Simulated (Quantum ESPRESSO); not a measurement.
# Calculated records

Some values are withheld and marked by numbers in brackets.

```
! title: MgO (Periclase): modes at Γ and the response to a field
! method: DFT LDA, scalar-relativistic, plane waves, GBRV ultrasoft pseudopotentials
! program: Quantum ESPRESSO 7.5
! settings of one run: cutoff 55 Ry, 12×12×12 k-mesh, fixed occupations, response threshold 1.00e-18, field response on, q point (0, 0, 0)
! notes: The database entry behind the starting cell differs from later determinations by our own check (about 0.1 % long). These are harmonic frequencies at zero temperature: anharmonic shifts and linewidths and thermal expansion are left out.
! space group after relaxation: Fm-3m
! volume per atom: 9.02 Å³
! gap on the k-mesh: 5.03 eV
! highest optical zone-centre mode (no LO-TO term): 408.7 cm⁻¹
! highest mode moved by the LO-TO term: [1]
! mean high-frequency dielectric constant: 3.19
! largest Born charge in size (third of the trace): 1.97 e
! mean static dielectric constant: 9.76
! imaginary optical modes at the zone centre (no q mesh in this session): none
CELL_PARAMETERS angstrom
-2.08145 0.00000 2.08145
0.00000 2.08145 2.08145
-2.08145 2.08145 0.00000
ATOMIC_POSITIONS crystal
Mg 0.00000 0.00000 0.00000
O 0.50000 0.50000 0.50000
```

Fill in the bracketed values.

[1] highest mode moved by the LO-TO term (MgO (Periclase)): 715.4 cm⁻¹. Along the directions run, the highest mode that the macroscopic field moves lies at 715 cm⁻¹.

Measured cost of this study's runs, whether or not they are used above (LDA, MgO, 2 atoms), on shared hosts:

| program | run | k-mesh | cutoff | hardware | runs | wall time |
| --- | --- | --- | --- | --- | --- | --- |
| Quantum ESPRESSO's pw.x | SCF | 8×8×8 | 55 Ry | 4 MPI ranks of Arm Neoverse V2 | 1 | 2.3 s |
| Quantum ESPRESSO's pw.x | cell relaxation | 10×10×10 | 66 Ry | 4 MPI ranks of Arm Neoverse V2 | 1 | 13 s |
| Quantum ESPRESSO's pw.x | SCF | 12×12×12 | 55 Ry | 4 MPI ranks of Arm Neoverse V2 | 5 | 2.9 to 3.9 s each |
| Quantum ESPRESSO's ph.x | phonons by linear response | 12×12×12 | 55 Ry | 4 MPI ranks of Arm Neoverse V2 | 5 | 41 to 65 s each |
| Quantum ESPRESSO's dynmat.x | zone-centre modes, IR and Raman | 12×12×12 | 55 Ry | 1 thread of Arm Neoverse V2 | 2 | 0.47 s each |

Each time is that of one step. Some steps read the files of earlier runs, which need not all be listed here.

[Host names and launcher messages were left out of these logs when they were recorded.]

[Logs are printed without paths, hosts, clocks, repeated set-up lines and the standing remarks that a program may print on its own settings, such as how far it seeks lower states.]

[Hosts, paths, dates, database ids (printed as entryN), source tags and the programs' standing remarks are cut or masked in the printed files.]
